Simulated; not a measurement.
# Lattice dynamics of Ca (Fm-3m, 1 atom in the cell)

Task: relax Ca (Fm-3m, 1 atom in the cell), then find its harmonic phonons.

Calculated with an electronic-structure code; DFT PBEsol, scalar-relativistic, plane waves, PAW.

## Step 1: The starting structure

Symmetry: Fm-3m, No. 225, cubic system. Conventional cell: a = 5.588 Å, b = 5.588 Å, c = 5.588 Å, α = 90.00°, β = 90.00°, γ = 90.00°. Nearest to Ca lie 12 Ca at 3.95 Å.

## Step 2: Relaxation

Harmonic phonons are second derivatives at a point where the forces vanish, and they are wanted at zero stress, so atoms and cell are relaxed first.

File input.yaml:

```yaml
crystal:
  lattice:
    - [0.0, 2.7942, 2.7942]
    - [2.7942, 0.0, 2.7942]
    - [2.7942, 2.7942, 0.0]
  atoms:
    - { symbol: Ca, position: [0.0, 0.0, 0.0] }
kpoints:
  mp_grid: { grid: [16, 16, 16] }
hamiltonian:
  xc: pbesol
scf:
  occupations: { method: gaussian, width: 0.1 }
output:
  forces: true
  stress: true
  eigenvalues: true
  write_density: true
  write_potential: true
  elf: true
  volumetric_format: npy
relax:
  adjacent_minimum: "off"
  f_tol: 0.005
  max_steps: 80
  cell: { stress_tol: 0.05 }
```

Run with:

```bash
dft run input.yaml --threads 4 --pin off --max-ram 7168MiB --backend cpu --events-out ev --progress --plain --runs-dir out
```

Numbers of over 12 decimals in the logs are rounded to 6 here.

Output:

```text
Engine: dft, aarch64-unknown-linux-gnu
Pseudopotentials: kind: paw
Pseudopotential: Ca, paw, valence charge 10, recommended cutoff 420 eV (normal), Ca.paw
Functional definition: PBEsol
  exchange = pbesol_x
  correlation = pbesol_c
Crystal: 1 atoms, lattice volume = 43.632 Å³
Basis set: ecut = 420 eV, 869 PW (Γ), exchange–correlation on 54×54×54 points (8 copies of the dense FFT grid, shifted against one another)
Bands: 9, of which v1, the nominal top of the filled ones, is band 5 counted from 1 (4 counted from 0)
Symmetry: 48 space group operations
Space group: Fm-3m (ITA 225), of the structure as read, at distance tolerance 3.5e-5 Å
k-points: 145 of 4096
Non-local potential: Ca, projectors of the file, l = 0: 3, l = 1: 2, l = 2: 2
PAW form: soft (Blöchl's): semilocal exchange-correlation on the pseudo side does not see the compensation charge
PAW frozen core: Ca, regenerated for the run's functional, and the local potential with it (the file was generated under x = pbe(κ = 0.804, μ = 0.219515), c = pbe(β = 0.066725))
PAW one-centre angular grid: Ca, 110 points (default); XC on 64 Gauss nodes
Initial density: superposition of atomic densities (neutral atoms: chi_scale 0, normalization atom), corrected by the library's trained network
Initial wavefunctions: pseudopotential atomic-orbital guess
Functional: x = pbesol(κ = 0.804, μ = 0.123457), c = pbesol(β = 0.046)
SCF iter   1: F=—  HF=-1793.724370 eV  |F-HF|=—  |Δ(HF+E_count)|=         —  Δρ=2.02e-3  dr2=1.78e-3  ethr=1.77e-3  ⟨swp⟩=5.7  Hψ=10547  notcnv=0
preconditioner: auto → none  [metal: Δε(μ)=0.020 eV  Ē_g=3.517 eV  σ=0.100 eV  W_gap=0.11  n_scr=8 (ndim 8)  ℏωp=8.0 eV  f_vac=0.000  D(μ)=1.47/eV (n_scr^D=14)  sad-step TF]
SCF iter   2: F=—  HF=-1793.723892 eV  |F-HF|=—  |Δ(HF+E_count)|=   4.78e-4  Δρ=9.28e-4  dr2=4.06e-4  ethr=1.78e-5  ⟨swp⟩=2.2  Hψ=3028  notcnv=0
SCF iter   3: F=—  HF=-1793.723755 eV  |F-HF|=—  |Δ(HF+E_count)|=   1.37e-4  Δρ=1.38e-4  dr2=6.94e-6  ethr=4.06e-6  ⟨swp⟩=2.7  Hψ=2008  notcnv=0
SCF iter   4: F=—  HF=-1793.723754 eV  |F-HF|=—  |Δ(HF+E_count)|=   1.37e-6  Δρ=2.51e-5  dr2=4.83e-7  ethr=6.94e-8  ⟨swp⟩=2.8  Hψ=1984  notcnv=0
iter 5 did not close the SCF: its close was put off for the readings that it lacked (scf_convergence_deferred on its scf_iter line)
SCF iter   5: F=-1793.723753 eV  HF=-1793.723753 eV  |F-HF|=2.20e-8  |Δ(HF+E_count)|=   2.20e-7  Δρ=6.56e-6  dr2=3.50e-8  ethr=4.83e-9  ⟨swp⟩=2.6  Hψ=2058  notcnv=0
SCF iter   6: F=-1793.723753 eV  HF=-1793.723753 eV  |F-HF|=2.27e-12  |Δ(HF+E_count)|=   1.30e-8  Δρ=2.98e-7  dr2=1.92e-11  ethr=3.50e-10  ⟨swp⟩=5.1  Hψ=6505  notcnv=0
SCF 1 converged in 6 iterations: F = -1793.723753 eV  dr2 = 1.92e-11
  greatest PAW one-centre occupation: 0.996 electrons in one spin orbital (limit 2), on the Ca atom at site 0 (counted from 0), in its partial waves of l = 0
relax step   1: F+E_penalty+E_count = -1793.72375338 eV  Δ(F+E_penalty+E_count) = +0.000e0 eV  max|allowed force component| = 0.000e0 eV/Å  Δτ_max = 0.0000 Å  P = -1.165 GPa  Ω = 43.632 Å³  (6 SCF iters, dr2 threshold 1.00e-7 eV, accepted)
Crystal: 1 atoms, lattice volume = 42.337 Å³
Initial density: handed on by an earlier stage of this run
Initial wavefunctions: those handed on with the density
iter 1 solved again at ethr=7.85e-7 eV; its pass at ethr=3.10e-3 eV (dr2=7.85e-5 eV) is discarded
SCF iter   1: F=—  HF=-1793.731399 eV  |F-HF|=—  |Δ(HF+E_count)|=         —  Δρ=3.76e-4  dr2=8.09e-5  ethr=7.85e-7  ⟨swp⟩=2.3  Hψ=11555  notcnv=0
preconditioner: auto → none  [metal: Δε(μ)=0.007 eV  Ē_g=3.532 eV  σ=0.100 eV  W_gap=0.04  n_scr=8 (ndim 8)  ℏωp=8.1 eV  f_vac=0.000  D(μ)=1.50/eV (n_scr^D=14)]
SCF iter   2: F=—  HF=-1793.731396 eV  |F-HF|=—  |Δ(HF+E_count)|=   2.82e-6  Δρ=2.02e-4  dr2=1.76e-5  ethr=7.85e-7  ⟨swp⟩=1.7  Hψ=1563  notcnv=0
SCF iter   3: F=—  HF=-1793.731398 eV  |F-HF|=—  |Δ(HF+E_count)|=   2.36e-6  Δρ=3.29e-5  dr2=4.25e-7  ethr=1.76e-7  ⟨swp⟩=1.0  Hψ=1305  notcnv=0
SCF iter   4: F=-1793.731398 eV  HF=-1793.731398 eV  |F-HF|=1.23e-9  |Δ(HF+E_count)|=   6.44e-8  Δρ=6.11e-6  dr2=3.45e-9  ethr=1.00e-9  ⟨swp⟩=8.5  Hψ=9630  notcnv=0
SCF 2 converged in 4 iterations: F = -1793.731398 eV  dr2 = 3.45e-9
relax step   2: F+E_penalty+E_count = -1793.73139809 eV  Δ(F+E_penalty+E_count) = -7.645e-3 eV  max|allowed force component| = 0.000e0 eV/Å  Δτ_max = 0.0000 Å  P = -0.715 GPa  Ω = 42.337 Å³  energy of the carried Pulay correction = +6.774e-6 eV  (4 SCF iters, dr2 threshold 1.00e-7 eV, accepted)
Crystal: 1 atoms, lattice volume = 40.429 Å³
Basis set: ecut = 420 eV, 749 PW (Γ), exchange–correlation on 54×54×54 points (8 copies of the dense FFT grid, shifted against one another)
iter 1 solved again at ethr=1.87e-6 eV; its pass at ethr=3.10e-3 eV (dr2=1.87e-4 eV) is discarded
SCF iter   1: F=—  HF=-1793.735423 eV  |F-HF|=—  |Δ(HF+E_count)|=         —  Δρ=6.13e-4  dr2=1.97e-4  ethr=1.87e-6  ⟨swp⟩=2.0  Hψ=11578  notcnv=0
preconditioner: auto → none  [metal: Δε(μ)=0.005 eV  Ē_g=3.604 eV  σ=0.100 eV  W_gap=0.03  n_scr=8 (ndim 8)  ℏωp=8.3 eV  f_vac=0.000  D(μ)=1.52/eV (n_scr^D=14)]
SCF iter   2: F=—  HF=-1793.735418 eV  |F-HF|=—  |Δ(HF+E_count)|=   5.12e-6  Δρ=3.28e-4  dr2=4.36e-5  ethr=1.87e-6  ⟨swp⟩=1.5  Hψ=1496  notcnv=0
SCF iter   3: F=—  HF=-1793.735424 eV  |F-HF|=—  |Δ(HF+E_count)|=   5.69e-6  Δρ=5.01e-5  dr2=9.15e-7  ethr=4.36e-7  ⟨swp⟩=1.0  Hψ=1305  notcnv=0
SCF iter   4: F=-1793.735424 eV  HF=-1793.735424 eV  |F-HF|=3.63e-9  |Δ(HF+E_count)|=   1.19e-7  Δρ=1.03e-5  dr2=9.06e-9  ethr=1.00e-9  ⟨swp⟩=8.9  Hψ=9773  notcnv=0
SCF 3 converged in 4 iterations: F = -1793.735424 eV  dr2 = 9.06e-9
relax step   3: F+E_penalty+E_count = -1793.73542384 eV  Δ(F+E_penalty+E_count) = -4.026e-3 eV  max|allowed force component| = 0.000e0 eV/Å  Δτ_max = 0.0000 Å  P = +0.067 GPa  Ω = 40.429 Å³  energy of the carried Pulay correction = +1.714e-5 eV  (4 SCF iters, dr2 threshold 1.00e-7 eV, accepted)
[...]
relax step   4: F+E_penalty+E_count = -1793.73545378 eV  Δ(F+E_penalty+E_count) = -2.994e-5 eV  max|allowed force component| = 0.000e0 eV/Å  Δτ_max = 0.0000 Å  P = +0.001 GPa  Ω = 40.575 Å³  energy of the carried Pulay correction = +1.633e-5 eV  (3 SCF iters, dr2 threshold 1.11e-8 eV, accepted)
Initial wavefunctions: pseudopotential atomic-orbital guess (no wavefunctions were taken with the density)
iter 1 solved again at ethr=4.11e-8 eV; its pass at ethr=3.10e-3 eV (dr2=4.11e-6 eV) is discarded
SCF iter   1: F=—  HF=-1793.735440 eV  |F-HF|=—  |Δ(HF+E_count)|=         —  Δρ=2.32e-5  dr2=2.62e-8  ethr=4.11e-8  ⟨swp⟩=3.4  Hψ=14759  notcnv=0
preconditioner: auto → none  [metal: Δε(μ)=0.007 eV  Ē_g=3.602 eV  σ=0.100 eV  W_gap=0.04  n_scr=8 (ndim 8)  ℏωp=8.2 eV  f_vac=0.000  D(μ)=1.52/eV (n_scr^D=14)]
SCF iter   2: F=—  HF=-1793.735440 eV  |F-HF|=—  |Δ(HF+E_count)|=   1.13e-7  Δρ=1.12e-5  dr2=5.65e-9  ethr=2.62e-10  ⟨swp⟩=1.9  Hψ=1815  notcnv=0
SCF iter   3: F=—  HF=-1793.735440 eV  |F-HF|=—  |Δ(HF+E_count)|=   3.59e-9  Δρ=7.63e-7  dr2=7.82e-11  ethr=5.65e-11  ⟨swp⟩=3.0  Hψ=2022  notcnv=0
SCF iter   4: F=-1793.735440 eV  HF=-1793.735440 eV  |F-HF|=4.55e-12  |Δ(HF+E_count)|=  1.18e-11  Δρ=1.86e-7  dr2=2.69e-12  ethr=1.00e-12  ⟨swp⟩=5.4  Hψ=5365  notcnv=0
SCF 5 converged in 4 iterations: F = -1793.735440 eV  dr2 = 2.69e-12
relax step   5: F+E_penalty+E_count = -1793.73544022 eV  Δ(F+E_penalty+E_count) = +1.356e-5 eV  max|allowed force component| = 0.000e0 eV/Å  Δτ_max = 0.0000 Å  P = +0.001 GPa  Ω = 40.575 Å³  stress off target by 1.02e-3 GPa  SCF on the basis re-selected at this cell (its energy is not comparable with the rows above)  (4 SCF iters)
basis re-selected at this cell: Δ(F+E_penalty+E_count) = +1.356e-5 eV, ΔP = -0.000 GPa vs the last step (what re-selecting the basis moved, of the pressure what is left beyond the Pulay correction that the steps carried, after the strain that the cell walked since its last selection, with what the two solves' SCF thresholds leave and, on support functions, any second-order correction that the steps lacked; it is no measure of the basis error at this ecutwfc). This SCF's stress stands 1.02e-3 GPa from its target on what of the cell is left free (relax.cell.stress_tol is 5.00e-2 GPa) and its largest allowed force component is 0.00e0 eV/Å (relax.f_tol is 5.00e-3 eV/Å): [rest of the remark cut]
SCF converged after 4 iterations
Free energy (F): -1793.735440 eV
Harris-Foulkes:  -1793.735440 eV  (|F-HF|=4.55e-12)
Internal energy: -1793.727850 eV  (E = F + TS)
E sigma→0 (E₀):  -1793.731645 eV
Entropy (-TS):   -0.007591 eV (-7.591 meV/atom)
Fermi energy:    5.151833 eV
--- Per-component energies (eV) ---
  E_band       = -171.612497
  E_kinetic    = 275.520726
  E_local      = -837.013382  (includes V_loc(G=0)·N_el)
  E_nonlocal   = 64.723460
  E_hartree    = 279.123167
  E_xc         = -134.308336
  E_vxc        = -168.279950  (∫ρ·V_xc dr)
  E_paw        = -836.723836  (= ΣΔE_a)
  E_vpaw       = -64.809688  (= ΣTr[D̂ρ^β])
  E_aug_tail   = -0.000006  (compensation charges beyond the density's cutoff)
  E_ewald      = -605.168438
  E_core_change = 0.118794  (= ΣΔE_core)
  E_smearing   = -0.007591  (= −TS)
  E_closure    = -0.000000  (closes the sum)
  Σ components = -1793.735440   (vs F -1793.735440, Δ=0.00e0)
--- Forces (eV/Å), atoms counted from 1 ---
  atom   1  Ca     0.00000000     0.00000000     0.00000000
  max |Σ_I F_I| component: 5.75e-32 eV/Å
--- Stress (GPa, compression-positive) ---
        0.001021       0.000000       0.000000
        0.000000       0.001021       0.000000
        0.000000       0.000000       0.001021
  P = ⅓ Tr σ = 0.0010 GPa (0.010 kbar)
--- Band table (eV; the first three rows and the last of 145) ---
  k-point 0: bands = ["-36.6137", "-17.6018", "-17.6018", "-17.6018", "1.0483", "7.5263", "7.5263", "7.5263", "8.6543"]
  k-point 1: bands = ["-36.6131", "-17.6081", "-17.6027", "-17.6027", "1.1175", "7.4498", "7.5537", "7.5537", "8.6297"]
  k-point 2: bands = ["-36.6113", "-17.6260", "-17.6051", "-17.6051", "1.3224", "7.2394", "7.6214", "7.6214", "8.5776"]
  k-point 144: bands = ["-36.5915", "-17.7078", "-17.7078", "-17.6624", "5.3266", "5.8535", "5.8535", "7.7899", "9.5726"]
--- Relaxed structure (4 steps of the walk, 4 accepted, 1 SCFs on fresh bases) ---
  F+E_penalty+E_count = -1793.73544022 eV   max|allowed force component| = 0.000e0 eV/Å   (the final SCF, on the basis selected at the relaxed cell)
  cell:  # Å, volume = 40.5747 Å³
    - [0, 2.727356, 2.727356]
    - [2.727356, 0, 2.727356]
    - [2.727356, 2.727356, 0]
  atoms:
    - { symbol: Ca, position: [0.0, 0.0, 0.0] }
```

Wall time 3.6 s (4 threads of Arm Neoverse V2, shared host); peak memory 0.38 GiB.

Step by step:

```tsv
step	energy less that of the first step (eV)	largest force component (eV/Å)	pressure (GPa)	volume (Å³)
1	0.0000	0.0000	-1.16	43.63
2	-0.0076	0.0000	-0.72	42.34
3	-0.0117	0.0000	0.07	40.43
4	-0.0117	0.0000	0.00	40.57
5*	-0.0117	0.0000	0.00	40.57
```

Relaxation steps marked * repeat the geometry before them on a plane-wave basis chosen anew for their cell, so energy and pressure can jump there.

```tsv
conventional cell, symmetrised	before	after	change
a (Å)	5.588	5.455	-2.4 %
b (Å)	5.588	5.455	-2.4 %
c (Å)	5.588	5.455	-2.4 %
volume (Å³/atom)	43.63	40.57	-7.0 %
```

The relaxed structure:

```cif
data_structure
_symmetry_space_group_name_H-M 'P 1'
_symmetry_Int_Tables_number 1
_cell_length_a 3.8571
_cell_length_b 3.8571
_cell_length_c 3.8571
_cell_angle_alpha 60.000
_cell_angle_beta 60.000
_cell_angle_gamma 60.000
_cell_volume 40.57
loop_
_atom_site_label
_atom_site_type_symbol
_atom_site_fract_x
_atom_site_fract_y
_atom_site_fract_z
_atom_site_occupancy
Ca1 Ca 0.00000 0.00000 0.00000 1
```

Numbers from this step:

```
pressure          : 0.001021 GPa
volume per atom   : 40.57 Å³
gap on the k-mesh : 0 eV
```

Electrostatic potential energy in the ac plane of the conventional cell at fractional y = 0.000, with atoms of Ca within 0.2 Å of it. With pseudopotentials it is smooth inside the atoms' cores, unlike the true potential.

Ten even steps from '0' (-60 eV) to '9' (9 eV), each cell a mean:
```
026899999999740
357999999999864
788999999999987
999999999999999
999998878899999
999997544789999
999986201489999
999986100479999
999987312589999
999998766789999
999999888999999
889999999999998
678999999999876
147899999999852
016899999999730
```
Columns run along a (5.5 Å; values clipped at the 3rd and 97th percentile), rows up along c (5.5 Å), edges of the conventional cell, whose origin can differ from the input's. Atoms in or near the plane, at fractional coordinates: Ca at (0.00, 0.00), Ca at (0.50, 0.50).

ELF in the ac plane of the conventional cell at fractional y = 0.000, with atoms of Ca within 0.2 Å of it. It is the smooth field of the valence electrons, not physical close to the nuclei.

Ten even steps from '_' (0.09) to '@' (0.85), each cell a mean:
```
@@@@**__..++########--__--@@@@
@@%%--__::**######**==__..**@@
==::____--====----====..__..--
____..::::..________..::..____
--====--____..----____..====--
####++::__--%%@@%%++____==**##
####++..__**@@@@@@%%--__--####
%%##++....##@@@@@@@@--__--####
####++..__++@@@@@@%%..__==####
++**++::__..++##**--__..==**++
..::----..____..______::--::..
______..--::......::--::______
##++..__--++++++++++==..__--**
@@@@++__::**########==__::%%@@
@@@@##__..++##%%####--__==@@@@
```
Columns run along a (5.5 Å), rows up along c (5.5 Å), edges of the conventional cell, whose origin can differ from the input's. Atoms in or near the plane, at fractional coordinates: Ca at (0.00, 0.00), Ca at (0.50, 0.50).

Valence density in the ac plane of the conventional cell at fractional y = 0.000, with atoms of Ca within 0.2 Å of it. It is the smooth field of the valence electrons, not physical close to the nuclei.

Values in e/Å³, 15 rows by 15 columns, each cell a mean:
```
5.6 3.3 0.9 0.1 0.1 0.1 0.1 0.1 0.1 0.1 0.1 0.1 0.4 2.0 4.9
2.4 1.3 0.3 0.1 0.1 0.1 0.1 0.1 0.1 0.1 0.1 0.1 0.2 0.8 2.0
0.4 0.3 0.1 0.1 0.1 0.1 0.1 0.1 0.1 0.1 0.1 0.1 0.1 0.2 0.4
0.1 0.1 0.1 0.1 0.1 0.1 0.1 0.1 0.1 0.1 0.1 0.1 0.1 0.1 0.1
0.1 0.1 0.1 0.1 0.1 0.1 0.2 0.4 0.3 0.2 0.1 0.1 0.1 0.1 0.1
0.1 0.1 0.1 0.1 0.1 0.4 1.3 2.3 1.8 0.7 0.2 0.1 0.1 0.1 0.1
0.1 0.1 0.1 0.1 0.2 0.9 3.4 5.5 4.6 1.8 0.3 0.1 0.1 0.1 0.1
0.1 0.1 0.1 0.1 0.2 1.1 4.2 6.5 5.5 2.3 0.4 0.1 0.1 0.1 0.1
0.1 0.1 0.1 0.1 0.1 0.6 2.4 4.2 3.4 1.3 0.2 0.1 0.1 0.1 0.1
0.1 0.1 0.1 0.1 0.1 0.2 0.6 1.1 0.9 0.4 0.1 0.1 0.1 0.1 0.1
0.1 0.1 0.1 0.1 0.1 0.1 0.1 0.2 0.2 0.1 0.1 0.1 0.1 0.1 0.1
0.2 0.1 0.1 0.1 0.1 0.1 0.1 0.1 0.1 0.1 0.1 0.1 0.1 0.1 0.1
1.0 0.6 0.2 0.1 0.1 0.1 0.1 0.1 0.1 0.1 0.1 0.1 0.1 0.3 0.9
3.9 2.2 0.6 0.1 0.1 0.1 0.1 0.1 0.1 0.1 0.1 0.1 0.3 1.3 3.3
6.4 3.9 1.0 0.2 0.1 0.1 0.1 0.1 0.1 0.1 0.1 0.1 0.4 2.4 5.6
```
Columns run along a (5.5 Å), rows up along c (5.5 Å), edges of the conventional cell, whose origin can differ from the input's. Atoms in or near the plane, at fractional coordinates: Ca at (0.00, 0.00), Ca at (0.50, 0.50).

In this step the volume went from 43.63 to 40.57 Å³/atom.

## Step 3: Tight relaxation

Phonons need a cell at rest on their own settings, so the relaxation is repeated with tight tolerances on forces and stress on the k mesh and occupations of the first response run.

File input.yaml:

```yaml
crystal:
  lattice:
    - [0.0, 2.7273558997, 2.7273558997]
    - [2.7273558997, 0.0, 2.7273558997]
    - [2.7273558997, 2.7273558997, 0.0]
  atoms:
    - { symbol: Ca, position: [0.0, 0.0, 0.0] }
kpoints:
  mp_grid: { grid: [16, 16, 16] }
hamiltonian:
  xc: pbesol
scf:
  occupations: { method: methfessel_paxton, width: 0.2 }
output:
  forces: true
  stress: true
  eigenvalues: true
relax:
  adjacent_minimum: "off"
  f_tol: 0.001
  max_steps: 60
  cell: { stress_tol: 0.01 }
```

Output:

```text
[...]
Crystal: 1 atoms, lattice volume = 40.575 Å³
Basis set: ecut = 420 eV, 821 PW (Γ), exchange–correlation on 54×54×54 points (8 copies of the dense FFT grid, shifted against one another)
Bands: 9, of which v1, the nominal top of the filled ones, is band 5 counted from 1 (4 counted from 0)
Symmetry: 48 space group operations
[...]
k-points: 145 of 4096
[...]
0.000000       0.000000      -0.006224
  P = ⅓ Tr σ = -0.0062 GPa (-0.062 kbar)
--- Band table (eV; the first three rows and the last of 145) ---
[...]
--- Relaxed structure (2 steps of the walk, 2 accepted, 1 SCFs on fresh bases) ---
[...]
cell:  # Å, volume = 40.5631 Å³
    - [0, 2.727096, 2.727096]
    - [2.727096, 0, 2.727096]
    - [2.727096, 2.727096, 0]
  atoms:
    - { symbol: Ca, position: [0.0, 0.0, 0.0] }
[key lines of the parts left out:]
SCF converged after 4 iterations
Free energy (F): -1793.732982 eV
Fermi energy:    5.153704 eV
```

Run time: 2.1 s. Hardware: 4 threads; peak memory 0.35 GiB; 7.6 s of CPU time.

Little changed from the start: no atom moved by 0.005 Å and no cell edge by 0.1 %.

This step gave:

* pressure: -0.006224 GPa
* volume per atom: 40.56 Å³

The forces vanish by symmetry and the pressure is -0.006 GPa, within the tolerances set. The cell now holds 40.56 Å³/atom.

(Continued in part 2 of 2.)

[Logs are printed without paths, hosts, clocks, repeated set-up lines and the standing remarks that a program may print on its own settings, such as how far it seeks lower states.]

[Hosts, paths, dates, database ids (printed as entryN), source tags and the programs' standing remarks are cut or masked in the printed files.]
